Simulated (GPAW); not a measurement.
The O K edge of atom 5 in YBrO (P4/nmm), with 4 Y at 2.23 Å (distorted tetrahedral, site symmetry -4m2), was computed in 2 ways: full core hole (charged cell) and no core hole. Program and functional: GPAW, LDA, Gaussian full width 0.9 eV up to 4 eV, rising linearly to 3.5 eV at 25 eV; cells of 6 and 24 atoms (the run without a hole in the smaller).

Each run is counted from its own lowest empty level or Fermi level and scaled to a mean of 1 over its first 20 eV.

| E (eV) | run 1 | run 2 |
| --- | --- | --- |
| -2.00 | 0.00 | 0.00 |
| -1.25 | 0.00 | 0.00 |
| -0.50 | 0.14 | 0.03 |
| 0.25 | 1.34 | 0.44 |
| 1.00 | 1.65 | 0.92 |
| 1.75 | 1.84 | 1.10 |
| 2.50 | 3.01 | 1.92 |
| 3.25 | 1.39 | 2.46 |
| 4.00 | 0.69 | 2.07 |
| 4.75 | 0.55 | 1.07 |
| 5.50 | 0.74 | 0.81 |
| 6.25 | 0.63 | 0.63 |
| 7.00 | 0.78 | 0.79 |
| 7.75 | 1.08 | 0.77 |
| 8.50 | 1.24 | 1.03 |
| 9.25 | 1.16 | 1.18 |
| 10.00 | 1.02 | 1.14 |
| 10.75 | 0.82 | 1.03 |
| 11.50 | 0.69 | 0.87 |
| 12.25 | 0.70 | 0.78 |
| 13.00 | 0.85 | 0.77 |
| 13.75 | 0.92 | 0.81 |
| 14.50 | 0.87 | 0.87 |
| 15.25 | 0.86 | 0.92 |
| 16.00 | 0.86 | 0.92 |
| 16.75 | 0.78 | 0.86 |
| 17.50 | 0.65 | 0.75 |
| 18.25 | 0.59 | 0.64 |
| 19.00 | 0.60 | 0.58 |
| 19.75 | 0.65 | 0.58 |
| 20.50 | 0.68 | 0.61 |
| 21.25 | 0.69 | 0.62 |
| 22.00 | 0.68 | 0.61 |
| 22.75 | 0.68 | 0.59 |
| 23.50 | 0.70 | 0.58 |
| 24.25 | 0.72 | 0.60 |
| 25.00 | 0.73 | 0.63 |
| 25.75 | 0.74 | 0.63 |
| 26.50 | 0.76 | 0.62 |
| 27.25 | 0.81 | 0.61 |
| 28.00 | 0.87 | 0.62 |
| 28.75 | 0.92 | 0.65 |
| 29.50 | 0.94 | 0.71 |
| 30.25 | 0.96 | 0.76 |
| 31.00 | 0.98 | 0.82 |
| 31.75 | 1.00 | 0.86 |

**Question.** Which run is which?

Run 1: full core hole (charged cell) (area from −2 to 6 eV 8.6, main maxima 2.5 eV (3.01), 5.4 eV (0.75), 8.4 eV (1.24) and 13.7 eV (0.92)). Run 2: no core hole (area from −2 to 6 eV 8.2, main maxima 3.2 eV (2.46), 9.3 eV (1.19) and 15.5 eV (0.93)). With each curve scaled to its own mean, the area from −2 to 6 eV with the hole is 8.6 against 8.2, and the centre of weight from −1 to 20 eV moves by -0.5 eV (first and strongest maxima below 20 eV: 3.2 eV (2.46), 9.3 eV (1.19) and 15.5 eV (0.93) without the hole, 2.5 eV (3.01), 8.4 eV (1.24) and 13.7 eV (0.92) with it), while the pattern of peaks shifts by -1.0 eV; the shape changes all the same, by 44 % r.m.s.

Run times and hardware (GPAW, LDA, YBrO, cutoff 500 eV), all on 4 MPI ranks of Arm Neoverse V2, shared host:

| run | atoms | k-mesh | spectrum's k-mesh | empty bands | core hole | wall time |
| --- | --- | --- | --- | --- | --- | --- |
| SCF | 6 | 7×7×3 | – | – | – | 10 s |
| core-level spectrum | 6 | 7×7×3 | 4×4×2 | 89 | – | 28 s |
| core-level spectrum | 24 | 2×2×2 | 2×2×2 | 345 | FCH | 13 min |

[Hosts, paths, dates, database ids (printed as entryN), source tags and the programs' standing remarks are cut or masked in the printed files.]

[Lists of maxima count a maximum above −3 eV only where it reaches 4 % of the highest in the window and stands out from its surroundings by 2 % of it (1.5 % where it reaches 55 %); shoulders and weaker maxima are passed over, and of the rest the first, up to two pre-edge ones and the few strongest are named.]
